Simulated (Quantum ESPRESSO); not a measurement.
# BP under biaxial strain, [111] free, part 2 of 3

How do the gap, the valleys and the masses of BP change in a film strained to its substrate, grown along [111]? The cell was relaxed beforehand at this level; its volume lies 0.6 % over that of the starting entry.

Quantum ESPRESSO 7.5; DFT PBE, scalar-relativistic, plane waves, PseudoDojo norm-conserving pseudopotentials, table sr-pbe-0.4.1-standard.

So far, gap (eV): step 4 (band edges, strain +0 %) 1.26; step 6 (strain -0.005) 1.22; step 8 (strain 0.005) 1.24.

### Step 9. Cell, strain -1 %

Contents of relax.in:

```
 &control
    calculation='relax',
    prefix='x',
    outdir='./tmp',
    pseudo_dir='./pseudo',
    tprnfor=.true.,
    tstress=.true.,
    forc_conv_thr=1.5d-04,
    etot_conv_thr=1.0d-06,
    nstep=40,
 /
 &system
    ibrav=0,
    nat=2,
    ntyp=2,
    ecutwfc=76.0,
    occupations='smearing',
    smearing='gaussian',
    degauss=0.001,
 /
 &electrons
    conv_thr=1.0d-10,
    mixing_beta=0.7,
    electron_maxstep=100,
 /
 &ions
 /
ATOMIC_SPECIES
 B      10.8100  B.upf
 P      30.9738  P.upf
CELL_PARAMETERS angstrom
     0.018030690    2.268925446    2.268925446
     2.268925446    0.018030690    2.268925446
     2.268925446    2.268925446    0.018030690
ATOMIC_POSITIONS crystal
 B      0.000000000   0.000000000   0.000000000
 P      0.750000000   0.750000000   0.750000000
K_POINTS automatic
 8 8 8 0 0 0
```

The run is started by

```sh
$ OMP_NUM_THREADS=1 mpirun -n 4 pw.x -nk 4 -in relax.in > relax.out
```

What it wrote:

```text
[banner, memory and clock lines left out]
Program PWSCF v.7.5

     Message from routine setup:
     using ibrav=0 with symmetry is DISCOURAGED, use correct ibrav instead

     G-vector sticks info

     bravais-lattice index     =            0
     lattice parameter (alat)  =       6.0637  a.u.
     unit-cell volume          =     155.7684 (a.u.)^3
     number of atoms/cell      =            2
     number of atomic types    =            2
[...]
bfgs converged in   3 scf cycles and   2 bfgs steps
     (criteria: energy <  1.0E-06 Ry, force <  1.5E-04 Ry/Bohr)

     End of BFGS Geometry Optimization

     Final energy             =     -19.7931443557 Ry

     File ./tmp/x.bfgs deleted, as requested
Begin final coordinates

ATOMIC_POSITIONS (crystal)
B               -0.0003416961       -0.0003416961       -0.0003416961
P                0.7503416961        0.7503416961        0.7503416961
End final coordinates

     XML data file, charge density, pseudopotentials, collected wavefunctions
[key lines of the parts left out:]
!    total energy              =     -19.79314436 Ry
the Fermi energy is    10.3511 ev
convergence has been achieved in   5 iterations
```

Elapsed: 11 s, on 4 MPI ranks of Arm Neoverse V1, shared host; peak memory 0.16 GiB.

Hardly anything moved in the relaxation; the energy changed by under 0.2 meV an atom.

With a free strain of +0.19 %, built into this cell, the stress on the free axis is gone.

### Step 10. Band edges, strain -1 %

Contents of bands.in:

```
 &control
  verbosity = 'high'
    calculation='bands',
    prefix='x',
    outdir='./tmp',
    pseudo_dir='./pseudo',
 /
 &system
  nbnd = 12
    ibrav=0,
    nat=2,
    ntyp=2,
    ecutwfc=76.0,
    occupations='smearing',
    smearing='gaussian',
    degauss=0.001,
 /
 &electrons
  diago_full_acc = .true.
  diago_thr_init = 1.0d-9
    conv_thr=1.0d-10,
    mixing_beta=0.7,
    electron_maxstep=100,
 /
 ATOMIC_SPECIES
 B      10.8100  B.upf
 P      30.9738  P.upf
CELL_PARAMETERS angstrom
     0.018030690    2.268925446    2.268925446
     2.268925446    0.018030690    2.268925446
     2.268925446    2.268925446    0.018030690
ATOMIC_POSITIONS crystal
 B     -0.000341696  -0.000341696  -0.000341696
 P      0.750341696   0.750341696   0.750341696
K_POINTS crystal
 159
  -0.000818237  0.416469914  0.416469914 1
  -0.000703451  0.430914342  0.430914342 1
   0.013626191  0.416584701  0.430914342 1
   0.013626191  0.430914342  0.416584701 1
   0.009476682  0.426764833  0.436897420 1
  -0.010950824  0.426602500  0.416469914 1
   0.009476682  0.436897420  0.426764833 1
  -0.010950824  0.416469914  0.426602500 1
      [... 151 more points cut here ...]
```

The run is started by

```sh
$ OMP_NUM_THREADS=1 mpirun -n 4 pw.x -nk 4 -in bands.in > bands.out
```

What it wrote:

```text
[banner, memory and clock lines left out]
Program PWSCF v.7.5

     Atomic positions and unit cell read from directory:
     ./tmp/x.save/

     Message from routine setup:
     using ibrav=0 with symmetry is DISCOURAGED, use correct ibrav instead

     G-vector sticks info

     bravais-lattice index     =            0
     lattice parameter (alat)  =       6.0637  a.u.
     unit-cell volume          =     155.7684 (a.u.)^3
     number of atoms/cell      =            2
     number of atomic types    =            2
     number of electrons       =         8.00
[...]
24.4640  25.5346  27.8247  28.0153

          k = 0.5919 0.0175-0.0029 (  1735 PWs)   bands (ev):

    -2.2038   1.9170   5.3263   5.4599  10.6563  11.6157  20.7307  20.7760
    24.3051  25.3422  27.6441  28.2718

          k = 0.5919-0.0029 0.0175 (  1735 PWs)   bands (ev):

    -2.2038   1.9170   5.3263   5.4599  10.6563  11.6157  20.7307  20.7760
    24.3051  25.3422  27.6441  28.2718

     [... levels at further points cut ...]
          k = 0.0688 0.0216-0.0232 (  1772 PWs)   bands (ev):

    -6.0922   8.9718   9.1124   9.3117  12.7542  13.1076  13.2120  17.1439
    20.9168  21.2497  21.4509  25.1603

     XML data file, pseudopotentials, collected wavefunctions
```

It took 16 s on 4 MPI ranks; peak memory 0.16 GiB.

Principal masses from central differences at 0.008 and 0.03 1/Å; none where several bands meet, where no mass tensor could be fitted or where the gap at the point is too small for a parabola; 0.04 and 0.08 1/Å away from Γ, extrapolated to zero step, since the plane-wave count jumps with k; further search points (duplicates, points on the flank of a listed extremum, points without a mass tensor) are left out. Band extrema:

```tsv
band	point	k1	k2	k3	valleys in the zone	degeneracy	E - E_VBM (eV)	direct gap there (eV)	m1 (m_e)	m2 (m_e)	m3 (m_e)	DOS mass of one valley (m_e)	conductivity mass (m_e)	non-parabolicity (1/eV)
conduction	Γ-X	-8.00e-4	0.4165	0.4165	6	1	1.188	5.156	0.201	0.26	1.35	0.413	0.314	-
valence	Γ	0	0	0	1	2	0	3.25	-	-	-	-	-	-
```

The gap is 1.188 eV, -68 meV against the first member of the series.

### Step 11. Cell, strain +1 %

Edit relax.in of step 9 so:

```diff
@@ -31,5 +31,5 @@
 CELL_PARAMETERS angstrom
-     0.018030690    2.268925446    2.268925446
-     2.268925446    0.018030690    2.268925446
-     2.268925446    2.268925446    0.018030690
+    -0.017887628    2.278479749    2.278479749
+     2.278479749   -0.017887628    2.278479749
+     2.278479749    2.278479749   -0.017887628
 ATOMIC_POSITIONS crystal
```

The run is started by

```sh
$ OMP_NUM_THREADS=1 mpirun -n 4 pw.x -nk 4 -in relax.in > relax.out
```

What it wrote:

```text
[banner, memory and clock lines left out]
Program PWSCF v.7.5

     Message from routine setup:
     using ibrav=0 with symmetry is DISCOURAGED, use correct ibrav instead

     G-vector sticks info

     bravais-lattice index     =            0
     lattice parameter (alat)  =       6.0893  a.u.
     unit-cell volume          =     161.5275 (a.u.)^3
     number of atoms/cell      =            2
     number of atomic types    =            2
[...]
bfgs converged in   3 scf cycles and   2 bfgs steps
     (criteria: energy <  1.0E-06 Ry, force <  1.5E-04 Ry/Bohr)

     End of BFGS Geometry Optimization

     Final energy             =     -19.7931768896 Ry

     File ./tmp/x.bfgs deleted, as requested
Begin final coordinates

ATOMIC_POSITIONS (crystal)
B                0.0003080070        0.0003080070        0.0003080070
P                0.7496919930        0.7496919930        0.7496919930
End final coordinates

     XML data file, charge density, pseudopotentials, collected wavefunctions
[key lines of the parts left out:]
!    total energy              =     -19.79317689 Ry
the Fermi energy is     9.7956 ev
convergence has been achieved in   5 iterations
```

The job ended after 10 s (4 MPI ranks; peak memory 0.16 GiB).

With a free strain of -0.18 %, built into this cell, the stress on the free axis is gone.

### Step 12. Band edges, strain +1 %

Contents of bands.in:

```
 &control
  verbosity = 'high'
    calculation='bands',
    prefix='x',
    outdir='./tmp',
    pseudo_dir='./pseudo',
 /
 &system
  nbnd = 12
    ibrav=0,
    nat=2,
    ntyp=2,
    ecutwfc=76.0,
    occupations='smearing',
    smearing='gaussian',
    degauss=0.001,
 /
 &electrons
  diago_full_acc = .true.
  diago_thr_init = 1.0d-9
    conv_thr=1.0d-10,
    mixing_beta=0.7,
    electron_maxstep=100,
 /
 ATOMIC_SPECIES
 B      10.8100  B.upf
 P      30.9738  P.upf
CELL_PARAMETERS angstrom
    -0.017887628    2.278479749    2.278479749
     2.278479749   -0.017887628    2.278479749
     2.278479749    2.278479749   -0.017887628
ATOMIC_POSITIONS crystal
 B      0.000308007   0.000308007   0.000308007
 P      0.749691993   0.749691993   0.749691993
K_POINTS crystal
 106
   0.000604922  0.413606245  0.413606245 1
   0.000491045  0.428111498  0.428111498 1
   0.015110174  0.413492369  0.428111498 1
   0.015110174  0.428111498  0.413492369 1
   0.010781161  0.423782485  0.434119770 1
  -0.009732363  0.423943530  0.413606245 1
   0.010781161  0.434119770  0.423782485 1
  -0.009732363  0.413606245  0.423943530 1
      [... 98 more points cut here ...]
```

The run is started by

```sh
$ OMP_NUM_THREADS=1 mpirun -n 4 pw.x -nk 4 -in bands.in > bands.out
```

What it wrote:

```text
[banner, memory and clock lines left out]
Program PWSCF v.7.5

     Atomic positions and unit cell read from directory:
     ./tmp/x.save/

     Message from routine setup:
     using ibrav=0 with symmetry is DISCOURAGED, use correct ibrav instead

     G-vector sticks info

     bravais-lattice index     =            0
     lattice parameter (alat)  =       6.0893  a.u.
     unit-cell volume          =     161.5275 (a.u.)^3
     number of atoms/cell      =            2
     number of atomic types    =            2
     number of electrons       =         8.00
[...]
23.4931  24.7980  26.7802  27.1955

          k = 0.5822 0.0232 0.0027 (  1782 PWs)   bands (ev):

    -2.5588   1.6163   4.9813   5.1086  10.2160  11.1997  19.8345  19.9184
    23.3459  24.6258  26.6643  27.4785

          k = 0.5822 0.0027 0.0232 (  1782 PWs)   bands (ev):

    -2.5588   1.6163   4.9813   5.1086  10.2160  11.1997  19.8345  19.9184
    23.3459  24.6258  26.6643  27.4785

     [... levels at further points cut ...]
          k = 0.0089-0.0089-0.0089 (  1823 PWs)   bands (ev):

    -6.3270   8.8609   8.8802   8.9659  12.2306  12.2355  12.4140  15.9270
    20.2896  20.8804  20.8813  24.4602

     XML data file, pseudopotentials, collected wavefunctions
```

The job ended after 12 s (4 MPI ranks; peak memory 0.16 GiB).

Principal masses from central differences at 0.008 and 0.03 1/Å; none where several bands meet, where no mass tensor could be fitted or where the gap at the point is too small for a parabola; 0.04 and 0.08 1/Å away from Γ, extrapolated to zero step, since the plane-wave count jumps with k. Band extrema:

```tsv
band	point	k1	k2	k3	valleys in the zone	degeneracy	E - E_VBM (eV)	direct gap there (eV)	m1 (m_e)	m2 (m_e)	m3 (m_e)	DOS mass of one valley (m_e)	conductivity mass (m_e)	non-parabolicity (1/eV)
conduction	Γ-X	6.00e-4	0.4136	0.4136	6	1	1.216	5.07	0.204	0.258	1.3	0.409	0.314	-
valence	Γ	0	0	0	1	1	0	3.25	0.14	0.586	0.586	0.363	0.284	-
```

The gap is 1.216 eV, -40 meV against the first member of the series.

### Step 13. Cell, strain -1.5 %

Edit relax.in of step 11 so:

```diff
@@ -31,5 +31,5 @@
 CELL_PARAMETERS angstrom
-    -0.017887628    2.278479749    2.278479749
-     2.278479749   -0.017887628    2.278479749
-     2.278479749    2.278479749   -0.017887628
+     0.027113898    2.266640498    2.266640498
+     2.266640498    0.027113898    2.266640498
+     2.266640498    2.266640498    0.027113898
 ATOMIC_POSITIONS crystal
```

The run is started by

```sh
$ OMP_NUM_THREADS=1 mpirun -n 4 pw.x -nk 4 -in relax.in > relax.out
```

What it wrote:

```text
[banner, memory and clock lines left out]
Program PWSCF v.7.5

     Message from routine setup:
     using ibrav=0 with symmetry is DISCOURAGED, use correct ibrav instead

     G-vector sticks info

     bravais-lattice index     =            0
     lattice parameter (alat)  =       6.0578  a.u.
     unit-cell volume          =     154.3517 (a.u.)^3
     number of atoms/cell      =            2
     number of atomic types    =            2
[...]
bfgs converged in   4 scf cycles and   3 bfgs steps
     (criteria: energy <  1.0E-06 Ry, force <  1.5E-04 Ry/Bohr)

     End of BFGS Geometry Optimization

     Final energy             =     -19.7925233199 Ry

     File ./tmp/x.bfgs deleted, as requested
Begin final coordinates

ATOMIC_POSITIONS (crystal)
B               -0.0005246516       -0.0005246516       -0.0005246516
P                0.7505246516        0.7505246516        0.7505246516
End final coordinates

     XML data file, charge density, pseudopotentials, collected wavefunctions
[key lines of the parts left out:]
!    total energy              =     -19.79252332 Ry
the Fermi energy is    10.4964 ev
convergence has been achieved in   2 iterations
```

It took 13 s on 4 MPI ranks; peak memory 0.16 GiB.

With a free strain of +0.29 %, built into this cell, the stress on the free axis is gone.

### Step 14. Band edges, strain -1.5 %

Contents of bands.in:

```
 &control
  verbosity = 'high'
    calculation='bands',
    prefix='x',
    outdir='./tmp',
    pseudo_dir='./pseudo',
 /
 &system
  nbnd = 12
    ibrav=0,
    nat=2,
    ntyp=2,
    ecutwfc=76.0,
    occupations='smearing',
    smearing='gaussian',
    degauss=0.001,
 /
 &electrons
  diago_full_acc = .true.
  diago_thr_init = 1.0d-9
    conv_thr=1.0d-10,
    mixing_beta=0.7,
    electron_maxstep=100,
 /
 ATOMIC_SPECIES
 B      10.8100  B.upf
 P      30.9738  P.upf
CELL_PARAMETERS angstrom
     0.027113898    2.266640498    2.266640498
     2.266640498    0.027113898    2.266640498
     2.266640498    2.266640498    0.027113898
ATOMIC_POSITIONS crystal
 B     -0.000524652  -0.000524652  -0.000524652
 P      0.750524652   0.750524652   0.750524652
K_POINTS crystal
 159
  -0.001221410  0.420274765  0.420274765 1
  -0.001048798  0.434704647  0.434704647 1
   0.013208472  0.420447378  0.434704647 1
   0.013208472  0.434704647  0.420447378 1
   0.009104113  0.430600288  0.440681700 1
  -0.011302822  0.430356177  0.420274765 1
   0.009104113  0.440681700  0.430600288 1
  -0.011302822  0.420274765  0.430356177 1
      [... 151 more points cut here ...]
```

The run is started by

```sh
$ OMP_NUM_THREADS=1 mpirun -n 4 pw.x -nk 4 -in bands.in > bands.out
```

What it wrote:

```text
[banner, memory and clock lines left out]
Program PWSCF v.7.5

     Atomic positions and unit cell read from directory:
     ./tmp/x.save/

     Message from routine setup:
     using ibrav=0 with symmetry is DISCOURAGED, use correct ibrav instead

     G-vector sticks info

     bravais-lattice index     =            0
     lattice parameter (alat)  =       6.0578  a.u.
     unit-cell volume          =     154.3517 (a.u.)^3
     number of atoms/cell      =            2
     number of atomic types    =            2
     number of electrons       =         8.00
[...]
24.7445  25.7637  27.9704  28.1722

          k = 0.5989 0.0160-0.0044 (  1725 PWs)   bands (ev):

    -2.0611   1.9291   5.3708   5.5738  10.7599  11.7009  20.9919  21.0540
    24.5854  25.5680  27.8513  28.4200

          k = 0.5989-0.0044 0.0160 (  1725 PWs)   bands (ev):

    -2.0611   1.9291   5.3708   5.5738  10.7599  11.7009  20.9919  21.0540
    24.5854  25.5680  27.8513  28.4200

     [... levels at further points cut ...]
          k = 0.0685 0.0214-0.0230 (  1754 PWs)   bands (ev):

    -6.0496   9.1036   9.2210   9.4539  12.8598  13.2423  13.3828  17.4139
    21.0701  21.4424  21.6049  25.3462

     XML data file, pseudopotentials, collected wavefunctions
```

It took 15 s on 4 MPI ranks; peak memory 0.16 GiB; 61 s of CPU time.

Principal masses from central differences at 0.008 and 0.03 1/Å; none where several bands meet, where no mass tensor could be fitted or where the gap at the point is too small for a parabola; 0.04 and 0.08 1/Å away from Γ, extrapolated to zero step, since the plane-wave count jumps with k; further search points (duplicates, points on the flank of a listed extremum, points without a mass tensor) are left out. Band extrema:

```tsv
band	point	k1	k2	k3	valleys in the zone	degeneracy	E - E_VBM (eV)	direct gap there (eV)	m1 (m_e)	m2 (m_e)	m3 (m_e)	DOS mass of one valley (m_e)	conductivity mass (m_e)	non-parabolicity (1/eV)
conduction	Γ-X	-0.0012	0.4203	0.4203	6	1	1.145	5.145	0.19	0.284	1.45	0.428	0.316	-
valence	Γ	0	0	0	1	2	0	3.168	-	-	-	-	-	-
```

The gap is 1.145 eV, -111 meV against the first member of the series.

### Step 15. Cell, strain +1.5 %

Edit relax.in of step 13 so:

```diff
@@ -31,5 +31,5 @@
 CELL_PARAMETERS angstrom
-     0.027113898    2.266640498    2.266640498
-     2.266640498    0.027113898    2.266640498
-     2.266640498    2.266640498    0.027113898
+    -0.026794759    2.280940773    2.280940773
+     2.280940773   -0.026794759    2.280940773
+     2.280940773    2.280940773   -0.026794759
 ATOMIC_POSITIONS crystal
```

The run is started by

```sh
$ OMP_NUM_THREADS=1 mpirun -n 4 pw.x -nk 4 -in relax.in > relax.out
```

What it wrote:

```text
[banner, memory and clock lines left out]
Program PWSCF v.7.5

     Message from routine setup:
     using ibrav=0 with symmetry is DISCOURAGED, use correct ibrav instead

     G-vector sticks info

     bravais-lattice index     =            0
     lattice parameter (alat)  =       6.0960  a.u.
     unit-cell volume          =     162.9875 (a.u.)^3
     number of atoms/cell      =            2
     number of atomic types    =            2
[...]
bfgs converged in   4 scf cycles and   3 bfgs steps
     (criteria: energy <  1.0E-06 Ry, force <  1.5E-04 Ry/Bohr)

     End of BFGS Geometry Optimization

     Final energy             =     -19.7926129715 Ry

     File ./tmp/x.bfgs deleted, as requested
Begin final coordinates

ATOMIC_POSITIONS (crystal)
B                0.0004510736        0.0004510736        0.0004510736
P                0.7495489264        0.7495489264        0.7495489264
End final coordinates

     XML data file, charge density, pseudopotentials, collected wavefunctions
[key lines of the parts left out:]
!    total energy              =     -19.79261297 Ry
the Fermi energy is     9.6651 ev
convergence has been achieved in   2 iterations
```

Wall time 12 s (4 MPI ranks); peak memory 0.16 GiB; 48 s of CPU time.

With a free strain of -0.27 %, built into this cell, the stress on the free axis is gone.

### Step 16. Band edges, strain +1.5 %

Contents of bands.in:

```
 &control
  verbosity = 'high'
    calculation='bands',
    prefix='x',
    outdir='./tmp',
    pseudo_dir='./pseudo',
 /
 &system
  nbnd = 12
    ibrav=0,
    nat=2,
    ntyp=2,
    ecutwfc=76.0,
    occupations='smearing',
    smearing='gaussian',
    degauss=0.001,
 /
 &electrons
  diago_full_acc = .true.
  diago_thr_init = 1.0d-9
    conv_thr=1.0d-10,
    mixing_beta=0.7,
    electron_maxstep=100,
 /
 ATOMIC_SPECIES
 B      10.8100  B.upf
 P      30.9738  P.upf
CELL_PARAMETERS angstrom
    -0.026794759    2.280940773    2.280940773
     2.280940773   -0.026794759    2.280940773
     2.280940773    2.280940773   -0.026794759
ATOMIC_POSITIONS crystal
 B      0.000451074   0.000451074   0.000451074
 P      0.749548926   0.749548926   0.749548926
K_POINTS crystal
 106
   0.000800722  0.414837185  0.414837185 1
   0.000630141  0.429358105  0.429358105 1
   0.015321641  0.414666604  0.429358105 1
   0.015321641  0.429358105  0.414666604 1
   0.010947944  0.424984407  0.435372867 1
  -0.009587738  0.425225645  0.414837185 1
   0.010947944  0.435372867  0.424984407 1
  -0.009587738  0.414837185  0.425225645 1
      [... 98 more points cut here ...]
```

The run is started by

```sh
$ OMP_NUM_THREADS=1 mpirun -n 4 pw.x -nk 4 -in bands.in > bands.out
```

What it wrote:

```text
[banner, memory and clock lines left out]
Program PWSCF v.7.5

     Atomic positions and unit cell read from directory:
     ./tmp/x.save/

     Message from routine setup:
     using ibrav=0 with symmetry is DISCOURAGED, use correct ibrav instead

     G-vector sticks info

     bravais-lattice index     =            0
     lattice parameter (alat)  =       6.0960  a.u.
     unit-cell volume          =     162.9875 (a.u.)^3
     number of atoms/cell      =            2
     number of atomic types    =            2
     number of electrons       =         8.00
[...]
23.2806  24.6456  26.4756  26.9604

          k = 0.5827 0.0245 0.0040 (  1809 PWs)   bands (ev):

    -2.6137   1.5028   4.8595   5.0480  10.1014  11.0854  19.6352  19.7464
    23.1375  24.4792  26.4043  27.2502

          k = 0.5827 0.0040 0.0245 (  1809 PWs)   bands (ev):

    -2.6137   1.5028   4.8595   5.0480  10.1014  11.0854  19.6352  19.7464
    23.1375  24.4792  26.4043  27.2502

     [... levels at further points cut ...]
          k = 0.0089-0.0089-0.0089 (  1831 PWs)   bands (ev):

    -6.3681   8.7288   8.7482   8.8704  12.0680  12.0732  12.3333  15.6861
    20.1150  20.7375  20.7390  24.2855

     XML data file, pseudopotentials, collected wavefunctions
```

Wall time 12 s (4 MPI ranks); peak memory 0.16 GiB.

Principal masses from central differences at 0.008 and 0.03 1/Å; none where several bands meet, where no mass tensor could be fitted or where the gap at the point is too small for a parabola; 0.04 and 0.08 1/Å away from Γ, extrapolated to zero step, since the plane-wave count jumps with k. Band extrema:

```tsv
band	point	k1	k2	k3	valleys in the zone	degeneracy	E - E_VBM (eV)	direct gap there (eV)	m1 (m_e)	m2 (m_e)	m3 (m_e)	DOS mass of one valley (m_e)	conductivity mass (m_e)	non-parabolicity (1/eV)
conduction	Γ-X	8.00e-4	0.4148	0.4148	6	1	1.197	5.018	0.196	0.277	1.34	0.417	0.317	-
valence	Γ	0	0	0	1	1	0	3.183	0.144	0.563	0.563	0.358	0.286	-
```

The gap is 1.197 eV, -59 meV against the first member of the series.

[end of part 2 of 3]

[Launcher and loader lines and one remark on files are left out of these logs.]

[Logs are printed without paths, hosts, clocks, repeated set-up lines and the standing remarks that a program may print on its own settings, such as how far it seeks lower states.]

[Hosts, paths, dates, database ids (printed as entryN), source tags and the programs' standing remarks are cut or masked in the printed files.]
